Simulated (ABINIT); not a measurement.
# BaO (Fm-3m): a self-consistent loop beyond G0W0, cycle by cycle, part 2 of 4

How far does self-consistency move the gap of BaO (Fm-3m)?

ABINIT 10.8.3; PBE and many-body steps on it, plane waves. Known limits of the many-body steps: not at the basis limit; no spin-orbit coupling; coarse k mesh.

So far. Step 4 (G0W0): The gap on the mesh goes from 1.94 eV to 2.81 eV, a correction of +0.87 eV. Step 5 (Self-consistent COHSEX, cycle 1): Against G0W0 in ABINIT (4×4×4 mesh, 75 bands, screening to 136.1 eV, Godby-Needs plasmon pole), the gap moves by +1.287 eV.

The database entry behind the starting cell differs from later determinations by our own check (about 0.7 % short), so it need not match the best structure at ambient conditions.

### 6. Screening, 4×4×4 mesh, 75 bands, screening to 136.1 eV

This step: RPA screening on PBE, plane waves, norm-conserving pseudopotentials.

File run.abi:

```
acell 3*1.0 Angstrom
rprim 
  -0.000000000000 2.750000000000 2.750000000000
  2.750000000000 -0.000000000000 2.750000000000
  2.750000000000 2.750000000000 -0.000000000000
ntypat 2
znucl 56 8
natom 2
typat 1 2
xred 
  0.000000000000 0.000000000000 0.000000000000
  0.500000000000 0.500000000000 0.500000000000
pp_dirpath "pseudos"
pseudos "Ba.upf, O.upf"
ecut 36
ngkpt 4 4 4
nshiftk 1
shiftk 0 0 0
kptopt 1
chksymbreak 0
istwfk *1
occopt 1
irdwfk 1
optdriver 3
nband 75
ecuteps 5
inclvkb 2
awtr 1
symchi 1
gwcalctyp 27
nfreqre 1
nfreqim 0
mbpt_sciss 2.449 eV
nqptdm 1
qptdm 
  0 0 0
indata_prefix "in"
outdata_prefix "out"
tmpdata_prefix "tmp"
```

Launch:

```
OMP_NUM_THREADS=1 mpirun -n 8 abinit run.abi > log
```

The program printed:

```text
.Version 10.8.3 of ABINIT. v10.8.2 released Aug 2026.

 Symmetries : space group Fm -3 m (#225); Bravais cF (face-center cubic)
[... echo of the input left out ...]
== DATASET  1 ==================================================================
-   mpi_nproc: 8, omp_nthreads: 1 (-1 if OMP is not activated)

--- !DatasetInfo
iteration_state: {dtset: 1, }
dimensions: {natom: 2, nkpt: 8, mband: 75, nsppol: 1, nspinor: 1, nspden: 1, mpw: 2914, }
cutoff_energies: {ecut:  36.0, pawecutdg:  -1.0, }
electrons: {nelect:   1.60000000E+01, charge:   0.00000000E+00, occopt:   1.00000000E+00, tsmear:   1.00000000E-02, }

 SCREENING: Calculation of the susceptibility and dielectric matrices

 Based on a program developped by R.W. Godby, V. Olevano, G. Onida, and L. Reining.
 Incorporated in ABINIT by V. Olevano, G.-M. Rignanese, and M. Torrent.
.Using double precision arithmetic ; gwpc =  8

[... cell and pseudopotentials left out ...]
--------------------------------------------------------------------------------

 ==== K-mesh for the wavefunctions ====
 Number of points in the irreducible wedge :     8
[... list of points left out ...]
 Together with 48 symmetry operations and time-reversal symmetry
 yields    64 points in the full Brillouin Zone.

 ==== Q-mesh for the screening function ====
 Number of points in the irreducible wedge :     8
[... list of points left out ...]
 Together with 48 symmetry operations and time-reversal symmetry
 yields    64 points in the full Brillouin Zone.

 setmesh: FFT mesh size selected  =    27x   27x   27
          total number of points  =        19683

 vcoul_init : cutoff-mode = AUXILIARY_FUNCTION
 q-points for optical limit:   1
     1)      0.000010    0.000020    0.000030

 Dielectric matrix will be calculated only for some
 selected q points provided by the user through the input variables
 nqptdm and qptdm

- screening: taking advantage of time-reversal symmetry
- Maximum band index for partially occupied states nbvw = 8
- Remaining bands to be divided among processors   nbcw = 67
- Number of bands treated by each node ~8

 rdqps: reading QP wavefunctions of the previous step
        looking for file in_QPS
 file not found, 1st iteration initialized with KS eigenelements

 screening : performing a first self-consistency
 update of the energies in W by a scissor operator
 applying a scissor operator of [eV] :   2.449

 Number of electrons calculated from density =   16.0000; Expected =   16.0000
 average of density, n =  0.057003
 r_s =    1.6119
 omega_plasma =   23.0305 [eV]

 calculating chi0 at frequencies [eV] :
  1    0.000000E+00    0.000000E+00

--------------------------------------------------------------------------------
  q-point number  1        q = ( 0.000000, 0.000000, 0.000000) [r.l.u.]
--------------------------------------------------------------------------------
[... chi0 elements left out ...]
 For q-point:  0.000010 0.000020 0.000030
  dielectric constant =   3.3924
  dielectric constant without local fields =   3.7378

  Average fulfillment of the sum rule on Im[epsilon] for q-point    1 :     80.03  [%]
[... wings left out ...]
== END DATASET(S) ==============================================================
================================================================================

 -outvars: echo values of variables after computation  --------
           etotal      0.0000000000E+00
            nband          75
             nkpt           8
          spgroup         225
 [... the other variables as echoed above ...]

 Calculation completed.
```

The job ended after 2.3 s (8 MPI ranks of Intel Xeon 6975P-C (Granite Rapids), shared host; peak memory 0.14 GiB).

This step gave:

| Item | Value |
| --- | --- |
| ε∞ with local fields, on this mesh, along the program's q direction | 3.392 |
| the same without local fields | 3.738 |
| plasma frequency | 23.03 eV |
| plane waves in the screening matrix | 169 |

This screening uses the functional's bands under a rigid shift, the mean opening of the cycle before.

### 7. Screening, 4×4×4 mesh, 75 bands, screening to 136.1 eV

This step: RPA screening on PBE from quasiparticle energies and orbitals, plane waves, norm-conserving pseudopotentials.

Changes to run.abi since step 6:

```diff
@@ -32,6 +32,12 @@
 nfreqim 0
-mbpt_sciss 2.449 eV
-nqptdm 1
+irdqps 1
+nqptdm 7
 qptdm 
-  0 0 0
+  0.2500000000 0.0000000000 0.0000000000
+  0.5000000000 0.0000000000 0.0000000000
+  0.2500000000 0.2500000000 0.0000000000
+  0.5000000000 0.2500000000 0.0000000000
+  -0.2500000000 0.2500000000 0.0000000000
+  0.5000000000 0.5000000000 0.0000000000
+  -0.2500000000 0.5000000000 0.2500000000
 indata_prefix "in"
```

File mrgscr.stdin:

```
2
merged
q0_SCR
out_SCR
1
```

Launch:

```
OMP_NUM_THREADS=1 mpirun -n 8 abinit run.abi > log; mrgscr < mrgscr.stdin
```

The program printed:

```text
.Version 10.8.3 of ABINIT. v10.8.2 released Aug 2026.

 Symmetries : space group Fm -3 m (#225); Bravais cF (face-center cubic)
[... echo of the input left out ...]
== DATASET  1 ==================================================================
-   mpi_nproc: 8, omp_nthreads: 1 (-1 if OMP is not activated)

--- !DatasetInfo
iteration_state: {dtset: 1, }
dimensions: {natom: 2, nkpt: 8, mband: 75, nsppol: 1, nspinor: 1, nspden: 1, mpw: 2914, }
cutoff_energies: {ecut:  36.0, pawecutdg:  -1.0, }
[...]
q-point number  1        q = ( 0.250000, 0.000000, 0.000000) [r.l.u.]
--------------------------------------------------------------------------------
[... chi0 elements left out ...]
  Average fulfillment of the sum rule on Im[epsilon] for q-point    2 :    104.11  [%]

--------------------------------------------------------------------------------
  q-point number  2        q = ( 0.500000, 0.000000, 0.000000) [r.l.u.]
--------------------------------------------------------------------------------
[... chi0 elements left out ...]
  Average fulfillment of the sum rule on Im[epsilon] for q-point    3 :     95.46  [%]

 [... 5 further q-points ...]
```

The job ended after 4.8 s (8 MPI ranks; peak memory 1 GiB; 36 s of CPU time).

Numbers from this step:

* plasma frequency: 23.03 eV
* plane waves in the screening matrix: 169

This screening reads the quasiparticle levels of the cycle before.

### 8. Self-consistent COHSEX, cycle 2

The corrected levels of the last cycle go back in.

This step: self-consistent COHSEX on PBE, plane waves, norm-conserving pseudopotentials.

Changes to run.abi since step 7:

```diff
@@ -23,14 +23,10 @@
 irdwfk 1
-optdriver 3
+optdriver 4
 nband 75
-ecuteps 5
-inclvkb 2
-awtr 1
-symchi 1
 gwcalctyp 27
-nfreqre 1
-nfreqim 0
-irdqps 1
-nqptdm 7
-qptdm 
+ecutsigx 36
+symsigma 0
+nkptgw 8
+kptgw 
+  0.0000000000 0.0000000000 0.0000000000
   0.2500000000 0.0000000000 0.0000000000
@@ -42,2 +38,15 @@
   -0.2500000000 0.5000000000 0.2500000000
+bdgw 
+  1 14
+  1 14
+  1 14
+  1 14
+  1 14
+  1 14
+  1 14
+  1 14
+ecuteps 5
+irdscr 1
+irdqps 1
+rhoqpmix 0.3
 indata_prefix "in"
```

Launch:

```
OMP_NUM_THREADS=1 mpirun -n 8 abinit run.abi > log
```

The program printed:

```text
.Version 10.8.3 of ABINIT. v10.8.2 released Aug 2026.

 Symmetries : space group Fm -3 m (#225); Bravais cF (face-center cubic)
[... echo of the input left out ...]
== DATASET  1 ==================================================================
-   mpi_nproc: 8, omp_nthreads: 1 (-1 if OMP is not activated)

--- !DatasetInfo
iteration_state: {dtset: 1, }
dimensions: {natom: 2, nkpt: 8, mband: 75, nsppol: 1, nspinor: 1, nspden: 1, mpw: 2914, }
cutoff_energies: {ecut:  36.0, pawecutdg:  -1.0, }
[...]
.  kptgw no:  3; Maximum DeltaE = (   0.556  -0.000) for band index: 13
[...]
.  kptgw no:  7; Maximum DeltaE = (   0.566   0.000) for band index: 14
.  kptgw no:  8; Maximum DeltaE = (   0.569   0.000) for band index: 14

== END DATASET(S) ==============================================================
================================================================================

 -outvars: echo values of variables after computation  --------
           etotal      0.0000000000E+00
            nband          75
             nkpt           8
          spgroup         225
 [... the other variables as echoed above ...]

 Calculation completed.
```

Wall time 15 s (8 MPI ranks); peak memory 2 GiB.

This step gave:

```yaml
quasiparticle_gap_on_the_mesh: 4.735 eV
gap_of_the_density_functional_on_the_mesh: 1.938 eV
k_of_the_valence_top: 0.5, 0.5, 0
k_of_the_conduction_bottom: 0.5, 0.5, 0
least_direct_quasiparticle_gap_on_the_computed_points: 4.735 eV
```

Against the cycle before, the gap moves by +0.640 eV.

### 9. Screening, 4×4×4 mesh, 75 bands, screening to 136.1 eV

This step: RPA screening on PBE, plane waves, norm-conserving pseudopotentials.

File run.abi:

```
acell 3*1.0 Angstrom
rprim 
  -0.000000000000 2.750000000000 2.750000000000
  2.750000000000 -0.000000000000 2.750000000000
  2.750000000000 2.750000000000 -0.000000000000
ntypat 2
znucl 56 8
natom 2
typat 1 2
xred 
  0.000000000000 0.000000000000 0.000000000000
  0.500000000000 0.500000000000 0.500000000000
pp_dirpath "pseudos"
pseudos "Ba.upf, O.upf"
ecut 36
ngkpt 4 4 4
nshiftk 1
shiftk 0 0 0
kptopt 1
chksymbreak 0
istwfk *1
occopt 1
irdwfk 1
optdriver 3
nband 75
ecuteps 5
inclvkb 2
awtr 1
symchi 1
gwcalctyp 27
nfreqre 1
nfreqim 0
mbpt_sciss 3.095 eV
nqptdm 1
qptdm 
  0 0 0
indata_prefix "in"
outdata_prefix "out"
tmpdata_prefix "tmp"
```

The program printed:

```text
.Version 10.8.3 of ABINIT. v10.8.2 released Aug 2026.

 Symmetries : space group Fm -3 m (#225); Bravais cF (face-center cubic)
[... echo of the input left out ...]
== DATASET  1 ==================================================================
-   mpi_nproc: 8, omp_nthreads: 1 (-1 if OMP is not activated)

--- !DatasetInfo
iteration_state: {dtset: 1, }
dimensions: {natom: 2, nkpt: 8, mband: 75, nsppol: 1, nspinor: 1, nspden: 1, mpw: 2914, }
cutoff_energies: {ecut:  36.0, pawecutdg:  -1.0, }
[...]
[... chi0 elements left out ...]
 For q-point:  0.000010 0.000020 0.000030
  dielectric constant =   3.2591
  dielectric constant without local fields =   3.5812

  Average fulfillment of the sum rule on Im[epsilon] for q-point    1 :     81.47  [%]
[... wings left out ...]
== END DATASET(S) ==============================================================
================================================================================

 -outvars: echo values of variables after computation  --------
           etotal      0.0000000000E+00
            nband          75
             nkpt           8
          spgroup         225
 [... the other variables as echoed above ...]

 Calculation completed.
```

Run time: 2.4 s. Hardware: 8 MPI ranks; peak memory 0.14 GiB; 17 s of CPU time.

Numbers from this step:

```
ε∞ with local fields, on this mesh, along the program's q direction : 3.259
the same without local fields                                       : 3.581
plasma frequency                                                    : 23.03 eV
plane waves in the screening matrix                                 : 169
```

This screening uses the functional's bands under a rigid shift, the mean opening of the cycle before.

### 10. Screening, 4×4×4 mesh, 75 bands, screening to 136.1 eV

This step: RPA screening on PBE from quasiparticle energies and orbitals, plane waves, norm-conserving pseudopotentials.

Changes to run.abi since step 9:

```diff
@@ -32,6 +32,12 @@
 nfreqim 0
-mbpt_sciss 3.095 eV
-nqptdm 1
+irdqps 1
+nqptdm 7
 qptdm 
-  0 0 0
+  0.2500000000 0.0000000000 0.0000000000
+  0.5000000000 0.0000000000 0.0000000000
+  0.2500000000 0.2500000000 0.0000000000
+  0.5000000000 0.2500000000 0.0000000000
+  -0.2500000000 0.2500000000 0.0000000000
+  0.5000000000 0.5000000000 0.0000000000
+  -0.2500000000 0.5000000000 0.2500000000
 indata_prefix "in"
```

mrgscr.stdin is that of step 7.

Launch:

```
OMP_NUM_THREADS=1 mpirun -n 8 abinit run.abi > log; mrgscr < mrgscr.stdin
```

The program printed:

```text
.Version 10.8.3 of ABINIT. v10.8.2 released Aug 2026.

 Symmetries : space group Fm -3 m (#225); Bravais cF (face-center cubic)
[... echo of the input left out ...]
== DATASET  1 ==================================================================
-   mpi_nproc: 8, omp_nthreads: 1 (-1 if OMP is not activated)

--- !DatasetInfo
iteration_state: {dtset: 1, }
dimensions: {natom: 2, nkpt: 8, mband: 75, nsppol: 1, nspinor: 1, nspden: 1, mpw: 2914, }
cutoff_energies: {ecut:  36.0, pawecutdg:  -1.0, }
[...]
q-point number  1        q = ( 0.250000, 0.000000, 0.000000) [r.l.u.]
--------------------------------------------------------------------------------
[... chi0 elements left out ...]
  Average fulfillment of the sum rule on Im[epsilon] for q-point    2 :    105.71  [%]

--------------------------------------------------------------------------------
  q-point number  2        q = ( 0.500000, 0.000000, 0.000000) [r.l.u.]
--------------------------------------------------------------------------------
[... chi0 elements left out ...]
  Average fulfillment of the sum rule on Im[epsilon] for q-point    3 :     96.49  [%]

 [... 5 further q-points ...]
```

Run time: 4.7 s. Hardware: 8 MPI ranks; peak memory 1 GiB; 36 s of CPU time.

This step gave:

| Property | Result |
| --- | --- |
| plasma frequency | 23.03 eV |
| plane waves in the screening matrix | 169 |

This screening reads the quasiparticle levels of the cycle before.

### 11. Self-consistent COHSEX, cycle 3

This step: self-consistent COHSEX on PBE, plane waves, norm-conserving pseudopotentials.

Changes to run.abi since step 10:

```diff
@@ -23,14 +23,10 @@
 irdwfk 1
-optdriver 3
+optdriver 4
 nband 75
-ecuteps 5
-inclvkb 2
-awtr 1
-symchi 1
 gwcalctyp 27
-nfreqre 1
-nfreqim 0
-irdqps 1
-nqptdm 7
-qptdm 
+ecutsigx 36
+symsigma 0
+nkptgw 8
+kptgw 
+  0.0000000000 0.0000000000 0.0000000000
   0.2500000000 0.0000000000 0.0000000000
@@ -42,2 +38,15 @@
   -0.2500000000 0.5000000000 0.2500000000
+bdgw 
+  1 14
+  1 14
+  1 14
+  1 14
+  1 14
+  1 14
+  1 14
+  1 14
+ecuteps 5
+irdscr 1
+irdqps 1
+rhoqpmix 0.3
 indata_prefix "in"
```

Launch:

```
OMP_NUM_THREADS=1 mpirun -n 8 abinit run.abi > log
```

The program printed:

```text
.Version 10.8.3 of ABINIT. v10.8.2 released Aug 2026.

 Symmetries : space group Fm -3 m (#225); Bravais cF (face-center cubic)
[... echo of the input left out ...]
== DATASET  1 ==================================================================
-   mpi_nproc: 8, omp_nthreads: 1 (-1 if OMP is not activated)

--- !DatasetInfo
iteration_state: {dtset: 1, }
dimensions: {natom: 2, nkpt: 8, mband: 75, nsppol: 1, nspinor: 1, nspden: 1, mpw: 2914, }
cutoff_energies: {ecut:  36.0, pawecutdg:  -1.0, }
[...]
.  kptgw no:  3; Maximum DeltaE = (   0.127   0.000) for band index: 13
[...]
.  kptgw no:  7; Maximum DeltaE = (   0.139   0.000) for band index: 12
.  kptgw no:  8; Maximum DeltaE = (   0.135  -0.000) for band index: 12

== END DATASET(S) ==============================================================
================================================================================

 -outvars: echo values of variables after computation  --------
           etotal      0.0000000000E+00
            nband          75
             nkpt           8
          spgroup         225
 [... the other variables as echoed above ...]

 Calculation completed.
```

Elapsed: 15 s, on 8 MPI ranks; peak memory 2 GiB; 2 min of CPU time.

This step gave:

* quasiparticle gap on the mesh: 4.856 eV
* gap of the density functional on the mesh: 1.938 eV
* k of the valence top: 0.5, 0.5, 0
* k of the conduction bottom: 0.5, 0.5, 0
* least direct quasiparticle gap on the computed points: 4.856 eV

Against the cycle before, the gap moves by +0.121 eV.

### 12. Screening, 4×4×4 mesh, 75 bands, screening to 136.1 eV

This step: RPA screening on PBE, plane waves, norm-conserving pseudopotentials.

File run.abi:

```
acell 3*1.0 Angstrom
rprim 
  -0.000000000000 2.750000000000 2.750000000000
  2.750000000000 -0.000000000000 2.750000000000
  2.750000000000 2.750000000000 -0.000000000000
ntypat 2
znucl 56 8
natom 2
typat 1 2
xred 
  0.000000000000 0.000000000000 0.000000000000
  0.500000000000 0.500000000000 0.500000000000
pp_dirpath "pseudos"
pseudos "Ba.upf, O.upf"
ecut 36
ngkpt 4 4 4
nshiftk 1
shiftk 0 0 0
kptopt 1
chksymbreak 0
istwfk *1
occopt 1
irdwfk 1
optdriver 3
nband 75
ecuteps 5
inclvkb 2
awtr 1
symchi 1
gwcalctyp 27
nfreqre 1
nfreqim 0
mbpt_sciss 3.219 eV
nqptdm 1
qptdm 
  0 0 0
indata_prefix "in"
outdata_prefix "out"
tmpdata_prefix "tmp"
```

The program printed:

```text
.Version 10.8.3 of ABINIT. v10.8.2 released Aug 2026.

 Symmetries : space group Fm -3 m (#225); Bravais cF (face-center cubic)
[... echo of the input left out ...]
== DATASET  1 ==================================================================
-   mpi_nproc: 8, omp_nthreads: 1 (-1 if OMP is not activated)

--- !DatasetInfo
iteration_state: {dtset: 1, }
dimensions: {natom: 2, nkpt: 8, mband: 75, nsppol: 1, nspinor: 1, nspden: 1, mpw: 2914, }
cutoff_energies: {ecut:  36.0, pawecutdg:  -1.0, }
[...]
[... chi0 elements left out ...]
 For q-point:  0.000010 0.000020 0.000030
  dielectric constant =   3.2356
  dielectric constant without local fields =   3.5536

  Average fulfillment of the sum rule on Im[epsilon] for q-point    1 :     81.74  [%]
[... wings left out ...]
== END DATASET(S) ==============================================================
================================================================================

 -outvars: echo values of variables after computation  --------
           etotal      0.0000000000E+00
            nband          75
             nkpt           8
          spgroup         225
 [... the other variables as echoed above ...]

 Calculation completed.
```

It took 2.3 s on 8 MPI ranks; peak memory 0.14 GiB; 16 s of CPU time.

This step gave:

```
ε∞ with local fields, on this mesh, along the program's q direction : 3.236
the same without local fields                                       : 3.554
plasma frequency                                                    : 23.03 eV
plane waves in the screening matrix                                 : 169
```

This screening uses the functional's bands under a rigid shift, the mean opening of the cycle before.

### 13. Screening, 4×4×4 mesh, 75 bands, screening to 136.1 eV

This step: RPA screening on PBE from quasiparticle energies and orbitals, plane waves, norm-conserving pseudopotentials.

Changes to run.abi since step 12:

```diff
@@ -32,6 +32,12 @@
 nfreqim 0
-mbpt_sciss 3.219 eV
-nqptdm 1
+irdqps 1
+nqptdm 7
 qptdm 
-  0 0 0
+  0.2500000000 0.0000000000 0.0000000000
+  0.5000000000 0.0000000000 0.0000000000
+  0.2500000000 0.2500000000 0.0000000000
+  0.5000000000 0.2500000000 0.0000000000
+  -0.2500000000 0.2500000000 0.0000000000
+  0.5000000000 0.5000000000 0.0000000000
+  -0.2500000000 0.5000000000 0.2500000000
 indata_prefix "in"
```

mrgscr.stdin is that of step 10.

Launch:

```
OMP_NUM_THREADS=1 mpirun -n 8 abinit run.abi > log; mrgscr < mrgscr.stdin
```

The program printed:

```text
.Version 10.8.3 of ABINIT. v10.8.2 released Aug 2026.

 Symmetries : space group Fm -3 m (#225); Bravais cF (face-center cubic)
[... echo of the input left out ...]
== DATASET  1 ==================================================================
-   mpi_nproc: 8, omp_nthreads: 1 (-1 if OMP is not activated)

--- !DatasetInfo
iteration_state: {dtset: 1, }
dimensions: {natom: 2, nkpt: 8, mband: 75, nsppol: 1, nspinor: 1, nspden: 1, mpw: 2914, }
cutoff_energies: {ecut:  36.0, pawecutdg:  -1.0, }
[...]
q-point number  1        q = ( 0.250000, 0.000000, 0.000000) [r.l.u.]
--------------------------------------------------------------------------------
[... chi0 elements left out ...]
  Average fulfillment of the sum rule on Im[epsilon] for q-point    2 :    106.12  [%]

--------------------------------------------------------------------------------
  q-point number  2        q = ( 0.500000, 0.000000, 0.000000) [r.l.u.]
--------------------------------------------------------------------------------
[... chi0 elements left out ...]
  Average fulfillment of the sum rule on Im[epsilon] for q-point    3 :     96.77  [%]

 [... 5 further q-points ...]
```

Wall time 4.7 s (8 MPI ranks); peak memory 1 GiB; 35 s of CPU time.

Numbers from this step:

```yaml
plasma_frequency: 23.03 eV
plane_waves_in_the_screening_matrix: 169
```

This screening reads the quasiparticle levels of the cycle before.

(Part 2 of 4 ends here.)

[Paths, hosts, dates, memory and timing lines, banners, echoed tables and standing remarks are left out of the program output.]

[Logs are printed without paths, hosts, clocks, repeated set-up lines and the standing remarks that a program may print on its own settings, such as how far it seeks lower states.]

[Runs of the session that timed out or met a known fault of the program may be left out.]

[Hosts, paths, dates, database ids (printed as entryN), source tags and the programs' standing remarks are cut or masked in the printed files.]

[G0W0 gaps are taken among the corrected bands and points alone; a level outside them can change the order at an edge.]

[Where the unnamed code stands beside ABINIT at settings called matched, ABINIT's density can come from a denser mesh and the files from another edition; pairs whose starting gaps differed by over 0.03 eV were left out, so agreement reads better than it is.]
